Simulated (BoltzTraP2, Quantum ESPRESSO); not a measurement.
# Strain and the band edges of K2Te, part 2 of 3

Wanted: volume and shear deformation potentials of K2Te, with elastic constants from the same runs. The cell was relaxed beforehand at this level; its volume lies 9.9 % under that of the starting entry.

Quantum ESPRESSO 7.5; DFT LDA, scalar-relativistic, plane waves, GBRV ultrasoft pseudopotentials.

So far. Step 6 (Ground state of the strained cell: uniform, -1 %): The run ends at a pressure of 0.24 GPa. Step 8 (Ground state of the strained cell: along z, +1 %): The run ends at a pressure of -0.50 GPa.

The database entry behind the starting cell differs from later determinations by our own check (0.1 to 0.3 % short, probably kX units), so it need not match the best structure at ambient conditions.

## Step 9: Strained cell: along z, +1 %

bands.in

```
&control
  verbosity = 'high'
   calculation = 'bands'
   prefix = 'x'
   outdir = './tmp'
   pseudo_dir = './pseudo'
/
&system
  nbnd = 18
   ibrav = 0
   nat = 3
   ntyp = 2
   ecutwfc = 40.0
   ecutrho = 240.0
   occupations = 'fixed'
/
&electrons
  diago_full_acc = .true.
  diago_thr_init = 1.0d-9
   conv_thr = 1.0d-10
   mixing_beta = 0.7
   electron_maxstep = 100
/
ATOMIC_SPECIES
 K      39.0983  K.upf
 Te    127.6000  Te.upf
CELL_PARAMETERS angstrom
     0.000000000    3.936722228    3.976089450
     3.936722228    0.000000000    3.976089450
     3.936722228    3.936722228    0.000000000
ATOMIC_POSITIONS crystal
 K      0.250000000   0.250000000   0.250000000
 K      0.750000000   0.750000000   0.750000000
 Te     0.000000000   0.000000000   0.000000000
K_POINTS crystal
 7
   0.000000000  0.000000000  0.000000000 1
   0.000000000 -0.365011137  0.365011137 1
  -0.365011137  0.000000000  0.365011137 1
  -0.365011137  0.365011137  0.000000000 1
  -0.365011137  0.269977726 -0.365011137 1
  -0.365011137 -0.365011137  0.269977726 1
   0.269977726 -0.365011137 -0.365011137 1
```

Run with:

```console
$ OMP_NUM_THREADS=1 mpirun -n 4 pw.x -nk 4 -in bands.in > bands.out
```

What it wrote:

```text
[banner, memory and clock lines left out]
Program PWSCF v.7.5

     Atomic positions and unit cell read from directory:
     ./tmp/x.save/

     Message from routine setup:
     using ibrav=0 with symmetry is DISCOURAGED, use correct ibrav instead

     G-vector sticks info

     bravais-lattice index     =            0
     lattice parameter (alat)  =      10.5735  a.u.
     unit-cell volume          =     831.6724 (a.u.)^3
     number of atoms/cell      =            3
     number of atomic types    =            2
     number of electrons       =        24.00
[...]
-26.8170 -26.8134 -10.7164 -10.6267 -10.6098 -10.4655 -10.4588 -10.4149
[...]
8.2060   8.7424

          k = 0.5188-0.0000-0.5137 (  3541 PWs)   bands (ev):

[...]
8.2060   8.7424

          k = 0.5188-0.5188 0.0000 (  3546 PWs)   bands (ev):

[...]
8.1874   8.7641

     [... levels at further points cut ...]
          k =-0.7107 0.1919 0.1900 (  3541 PWs)   bands (ev):

   -26.8170 -26.8134 -10.7164 -10.6267 -10.6098 -10.4655 -10.4588 -10.4149
    -6.2628   1.5340   1.8515   2.1900   5.5046   6.8256   7.9320   8.0648
     8.2060   8.7424

     XML data file, pseudopotentials, collected wavefunctions
```

Elapsed: 3.6 s, on 4 MPI ranks of Arm Neoverse V2, shared host; peak memory 0.21 GiB; 14 s of CPU time.

From the highest filled level of the list; bands 1 to 12 are filled. Levels at the listed points:

| k1 | k2 | k3 | band 10 (eV) | band 11 (eV) | band 12 (eV) | band 13 (eV) | band 14 (eV) | band 15 (eV) |
| --- | --- | --- | --- | --- | --- | --- | --- | --- |
| 0 | 0 | 0 | -0.1298 | -0.1176 | -0.1176 | 2.152 | 4.811 | 4.854 |
| 0 | -0.365 | 0.365 | -0.6733 | -0.3558 | -0.0173 | 3.297 | 4.618 | 5.725 |
| -0.365 | 0 | 0.365 | -0.6733 | -0.3558 | -0.0173 | 3.297 | 4.618 | 5.725 |
| -0.365 | 0.365 | 0 | -0.6886 | -0.3494 | 0 | 3.298 | 4.655 | 5.763 |
| -0.365 | 0.27 | -0.365 | -0.6733 | -0.3558 | -0.0173 | 3.297 | 4.618 | 5.725 |
| -0.365 | -0.365 | 0.27 | -0.6886 | -0.3494 | 0 | 3.298 | 4.655 | 5.763 |
| 0.27 | -0.365 | -0.365 | -0.6733 | -0.3558 | -0.0173 | 3.297 | 4.618 | 5.725 |

## Step 10: Ground state of the strained cell: along z, -1 %

The opposite sign, so that central differences cancel the even orders.

The cell differs from the one that the last finished run ended in (a 5.595 → 5.540 Å, b 5.595 → 5.540 Å, α 60.2 → 59.8°, β 60.2 → 59.8°, γ 59.7 → 60.3°).

scf.in

```
&control
   calculation = 'scf'
   prefix = 'x'
   outdir = './tmp'
   pseudo_dir = './pseudo'
   tprnfor = .true.
   tstress = .true.
/
&system
   ibrav = 0
   nat = 3
   ntyp = 2
   ecutwfc = 40.0
   ecutrho = 240.0
   occupations = 'fixed'
   nbnd = 14
/
&electrons
   conv_thr = 1.0d-10
   mixing_beta = 0.7
   electron_maxstep = 100
/
ATOMIC_SPECIES
 K      39.0983  K.upf
 Te    127.6000  Te.upf
CELL_PARAMETERS angstrom
     0.000000000    3.936722228    3.897355006
     3.936722228    0.000000000    3.897355006
     3.936722228    3.936722228    0.000000000
ATOMIC_POSITIONS crystal
 K      0.250000000   0.250000000   0.250000000
 K      0.750000000   0.750000000   0.750000000
 Te     0.000000000   0.000000000   0.000000000
K_POINTS automatic
 4 4 4 0 0 0
```

Run with:

```console
$ OMP_NUM_THREADS=1 mpirun -n 4 pw.x -nk 4 -in scf.in > scf.out
```

What it wrote:

```text
[banner, memory and clock lines left out]
Program PWSCF v.7.5

     Message from routine setup:
     using ibrav=0 with symmetry is DISCOURAGED, use correct ibrav instead

     G-vector sticks info

     bravais-lattice index     =            0
     lattice parameter (alat)  =      10.4683  a.u.
     unit-cell volume          =     815.2036 (a.u.)^3
     number of atoms/cell      =            3
     number of atomic types    =            2
     number of electrons       =        24.00
[...]
atom    3 type  2   force =     0.00000000    0.00000000    0.00000000

     Total force =     0.000000     Total SCF correction =     0.000000

     Computing stress (Cartesian axis) and pressure

          total   stress  (Ry/bohr**3)                   (kbar)     P=       -1.48
[...]
0.00000000  -0.00001341  -0.00000000            0.00       -1.97       -0.00
  -0.00000000  -0.00000000  -0.00000341           -0.00       -0.00       -0.50

     XML data file, charge density, pseudopotentials, collected wavefunctions
[key lines of the parts left out:]
!    total energy              =    -140.69341349 Ry
convergence has been achieved in  18 iterations
```

Wall time 11 s (4 MPI ranks); peak memory 0.21 GiB; 44 s of CPU time.

The run ends at a pressure of -0.15 GPa.

## Step 11: Strained cell: along z, -1 %

Changes to bands.in since step 9:

```diff
@@ -27,4 +27,4 @@
 CELL_PARAMETERS angstrom
-     0.000000000    3.936722228    3.976089450
-     3.936722228    0.000000000    3.976089450
+     0.000000000    3.936722228    3.897355006
+     3.936722228    0.000000000    3.897355006
      3.936722228    3.936722228    0.000000000
```

Run with:

```console
$ OMP_NUM_THREADS=1 mpirun -n 4 pw.x -nk 4 -in bands.in > bands.out
```

What it wrote:

```text
[banner, memory and clock lines left out]
Program PWSCF v.7.5

     Atomic positions and unit cell read from directory:
     ./tmp/x.save/

     Message from routine setup:
     using ibrav=0 with symmetry is DISCOURAGED, use correct ibrav instead

     G-vector sticks info

     bravais-lattice index     =            0
     lattice parameter (alat)  =      10.4683  a.u.
     unit-cell volume          =     815.2036 (a.u.)^3
     number of atoms/cell      =            3
     number of atomic types    =            2
     number of electrons       =        24.00
[...]
-26.6556 -26.6496 -10.5658 -10.4771 -10.4600 -10.3047 -10.2972 -10.2503
[...]
8.3454   8.9598

          k = 0.5136 0.0000-0.5188 (  3481 PWs)   bands (ev):

[...]
8.3454   8.9598

          k = 0.5136-0.5136-0.0000 (  3484 PWs)   bands (ev):

[...]
8.3596   8.9339

     [... levels at further points cut ...]
          k =-0.7036 0.1900 0.1919 (  3481 PWs)   bands (ev):

   -26.6556 -26.6496 -10.5658 -10.4771 -10.4600 -10.3047 -10.2972 -10.2503
    -6.1335   1.6363   1.9798   2.3308   5.6285   7.0163   8.1133   8.2099
     8.3454   8.9598

     XML data file, pseudopotentials, collected wavefunctions
```

Elapsed: 3.7 s, on 4 MPI ranks; peak memory 0.21 GiB.

From the highest filled level of the list; bands 1 to 12 are filled. Levels at the listed points:

| k1 | k2 | k3 | band 10 (eV) | band 11 (eV) | band 12 (eV) | band 13 (eV) | band 14 (eV) | band 15 (eV) |
| --- | --- | --- | --- | --- | --- | --- | --- | --- |
| 0 | 0 | 0 | -0.1351 | -0.1351 | -0.1231 | 2.2 | 4.813 | 4.856 |
| 0 | -0.365 | 0.365 | -0.6945 | -0.351 | 0 | 3.298 | 4.686 | 5.782 |
| -0.365 | 0 | 0.365 | -0.6945 | -0.351 | 0 | 3.298 | 4.686 | 5.782 |
| -0.365 | 0.365 | 0 | -0.6791 | -0.3573 | -0.0174 | 3.297 | 4.65 | 5.744 |
| -0.365 | 0.27 | -0.365 | -0.6945 | -0.351 | 0 | 3.298 | 4.686 | 5.782 |
| -0.365 | -0.365 | 0.27 | -0.6791 | -0.3573 | -0.0174 | 3.297 | 4.65 | 5.744 |
| 0.27 | -0.365 | -0.365 | -0.6945 | -0.351 | 0 | 3.298 | 4.686 | 5.782 |

## Step 12: Ground state of the strained cell: shear along [111], +1 %

A shear along [111] gives the trigonal potential and C44. The ions follow it, since the sublattices can shift against each other.

The cell differs from the one that the last finished run ended in (a 5.540 → 5.624 Å, b 5.540 → 5.624 Å, c 5.567 → 5.624 Å, α 59.8 → 58.7°, β 59.8 → 58.7°, γ 60.3 → 58.7°).

relax.in

```
&control
   calculation = 'relax'
   prefix = 'x'
   outdir = './tmp'
   pseudo_dir = './pseudo'
   tprnfor = .true.
   tstress = .true.
   forc_conv_thr = 2.0d-05
   etot_conv_thr = 1.0d-07
   nstep = 40
/
&system
   ibrav = 0
   nat = 3
   ntyp = 2
   ecutwfc = 40.0
   ecutrho = 240.0
   occupations = 'fixed'
   nbnd = 14
/
&electrons
   conv_thr = 1.0d-10
   mixing_beta = 0.7
   electron_maxstep = 100
/
&ions
/
ATOMIC_SPECIES
 K      39.0983  K.upf
 Te    127.6000  Te.upf
CELL_PARAMETERS angstrom
     0.078734445    3.976089450    3.976089450
     3.976089450    0.078734445    3.976089450
     3.976089450    3.976089450    0.078734445
ATOMIC_POSITIONS crystal
 K      0.250000000   0.250000000   0.250000000
 K      0.750000000   0.750000000   0.750000000
 Te     0.000000000   0.000000000   0.000000000
K_POINTS automatic
 4 4 4 0 0 0
```

Run with:

```console
$ OMP_NUM_THREADS=1 mpirun -n 4 pw.x -nk 4 -in relax.in > relax.out
```

What it wrote:

```text
[banner, memory and clock lines left out]
Program PWSCF v.7.5

     Message from routine setup:
     using ibrav=0 with symmetry is DISCOURAGED, use correct ibrav instead

     G-vector sticks info

     bravais-lattice index     =            0
     lattice parameter (alat)  =      10.6270  a.u.
     unit-cell volume          =     823.1926 (a.u.)^3
     number of atoms/cell      =            3
     number of atomic types    =            2
     number of electrons       =        24.00
[...]
bfgs converged in   9 scf cycles and   8 bfgs steps
     (criteria: energy <  1.0E-07 Ry, force <  2.0E-05 Ry/Bohr)

     End of BFGS Geometry Optimization

     Final energy             =    -140.6934411248 Ry

     File ./tmp/x.bfgs deleted, as requested
Begin final coordinates

ATOMIC_POSITIONS (crystal)
[...]
K                0.7522988288        0.7522988288        0.7522988288
Te              -0.0000000000       -0.0000000000        0.0000000000
End final coordinates

     XML data file, charge density, pseudopotentials, collected wavefunctions
[key lines of the parts left out:]
!    total energy              =    -140.69344112 Ry
convergence has been achieved in   9 iterations
```

Elapsed: 46 s, on 4 MPI ranks; peak memory 0.21 GiB; 3.1 min of CPU time.

The relaxation ends 0.7 meV an atom lower, with a largest force of 1.2e-4 eV/Å.

## Step 13: Strained cell: shear along [111], +1 %

Changes to bands.in since step 11:

```diff
@@ -27,8 +27,8 @@
 CELL_PARAMETERS angstrom
-     0.000000000    3.936722228    3.897355006
-     3.936722228    0.000000000    3.897355006
-     3.936722228    3.936722228    0.000000000
+     0.078734445    3.976089450    3.976089450
+     3.976089450    0.078734445    3.976089450
+     3.976089450    3.976089450    0.078734445
 ATOMIC_POSITIONS crystal
- K      0.250000000   0.250000000   0.250000000
- K      0.750000000   0.750000000   0.750000000
+ K      0.247701171   0.247701171   0.247701171
+ K      0.752298829   0.752298829   0.752298829
  Te     0.000000000   0.000000000   0.000000000
```

Run with:

```console
$ OMP_NUM_THREADS=1 mpirun -n 4 pw.x -nk 4 -in bands.in > bands.out
```

What it wrote:

```text
[banner, memory and clock lines left out]
Program PWSCF v.7.5

     Atomic positions and unit cell read from directory:
     ./tmp/x.save/

     Message from routine setup:
     using ibrav=0 with symmetry is DISCOURAGED, use correct ibrav instead

     G-vector sticks info

     bravais-lattice index     =            0
     lattice parameter (alat)  =      10.6270  a.u.
     unit-cell volume          =     823.1926 (a.u.)^3
     number of atoms/cell      =            3
     number of atomic types    =            2
     number of electrons       =        24.00
[...]
-26.7358 -26.7310 -10.6391 -10.5491 -10.5392 -10.3861 -10.3752 -10.3322
[...]
8.2590   8.8896

          k = 0.5267-0.0000-0.5267 (  3502 PWs)   bands (ev):

[...]
8.2590   8.8896

          k = 0.5267-0.5267 0.0000 (  3502 PWs)   bands (ev):

[...]
8.2590   8.8896

     [... levels at further points cut ...]
          k =-0.7182 0.1980 0.1980 (  3516 PWs)   bands (ev):

   -26.7361 -26.7307 -10.6416 -10.5484 -10.5362 -10.3824 -10.3789 -10.3322
    -6.1966   1.5837   1.9061   2.2851   5.5608   6.9146   8.0621   8.1251
     8.3080   8.8298

     XML data file, pseudopotentials, collected wavefunctions
```

The job ended after 3.8 s (4 MPI ranks; peak memory 0.21 GiB).

From the highest filled level of the list; bands 1 to 12 are filled. Levels at the listed points:

| k1 | k2 | k3 | band 10 (eV) | band 11 (eV) | band 12 (eV) | band 13 (eV) | band 14 (eV) | band 15 (eV) |
| --- | --- | --- | --- | --- | --- | --- | --- | --- |
| 0 | 0 | 0 | -0.1856 | -0.1152 | -0.1152 | 2.16 | 4.823 | 4.823 |
| 0 | -0.365 | 0.365 | -0.6937 | -0.3558 | -0.0443 | 3.288 | 4.643 | 5.688 |
| -0.365 | 0 | 0.365 | -0.6937 | -0.3558 | -0.0443 | 3.288 | 4.643 | 5.688 |
| -0.365 | 0.365 | 0 | -0.6937 | -0.3558 | -0.0443 | 3.288 | 4.643 | 5.688 |
| -0.365 | 0.27 | -0.365 | -0.7014 | -0.379 | 0 | 3.276 | 4.63 | 5.777 |
| -0.365 | -0.365 | 0.27 | -0.7014 | -0.379 | 0 | 3.276 | 4.63 | 5.777 |
| 0.27 | -0.365 | -0.365 | -0.7014 | -0.379 | 0 | 3.276 | 4.63 | 5.777 |

## Step 14: Ground state of the strained cell: shear along [111], -1 %

The same strain reversed: the difference of the two runs gives the linear term.

The cell differs from the one that the last finished run ended in (a 5.624 → 5.512 Å, b 5.624 → 5.512 Å, c 5.624 → 5.512 Å, α 58.7 → 61.3°, β 58.7 → 61.3°, γ 58.7 → 61.3°).

Changes to relax.in since step 12:

```diff
@@ -31,5 +31,5 @@
 CELL_PARAMETERS angstrom
-     0.078734445    3.976089450    3.976089450
-     3.976089450    0.078734445    3.976089450
-     3.976089450    3.976089450    0.078734445
+    -0.078734445    3.897355006    3.897355006
+     3.897355006   -0.078734445    3.897355006
+     3.897355006    3.897355006   -0.078734445
 ATOMIC_POSITIONS crystal
```

Run with:

```console
$ OMP_NUM_THREADS=1 mpirun -n 4 pw.x -nk 4 -in relax.in > relax.out
```

What it wrote:

```text
[banner, memory and clock lines left out]
Program PWSCF v.7.5

     Message from routine setup:
     using ibrav=0 with symmetry is DISCOURAGED, use correct ibrav instead

     G-vector sticks info

     bravais-lattice index     =            0
     lattice parameter (alat)  =      10.4167  a.u.
     unit-cell volume          =     823.1893 (a.u.)^3
     number of atoms/cell      =            3
     number of atomic types    =            2
     number of electrons       =        24.00
[...]
bfgs converged in   9 scf cycles and   8 bfgs steps
     (criteria: energy <  1.0E-07 Ry, force <  2.0E-05 Ry/Bohr)

     End of BFGS Geometry Optimization

     Final energy             =    -140.6934599340 Ry

     File ./tmp/x.bfgs deleted, as requested
Begin final coordinates

ATOMIC_POSITIONS (crystal)
[...]
K                0.7472989821        0.7472989821        0.7472989821
Te              -0.0000000000       -0.0000000000        0.0000000000
End final coordinates

     XML data file, charge density, pseudopotentials, collected wavefunctions
[key lines of the parts left out:]
!    total energy              =    -140.69345993 Ry
convergence has been achieved in   2 iterations
```

Elapsed: 41 s, on 4 MPI ranks; peak memory 0.21 GiB.

The relaxation ends 1.0 meV an atom lower, with a largest force of 3.1e-4 eV/Å.

[end of part 2 of 3]

[Launcher and loader lines and one remark on files are left out of these logs.]

[Logs are printed without paths, hosts, clocks, repeated set-up lines and the standing remarks that a program may print on its own settings, such as how far it seeks lower states.]

[Hosts, paths, dates, database ids (printed as entryN), source tags and the programs' standing remarks are cut or masked in the printed files.]
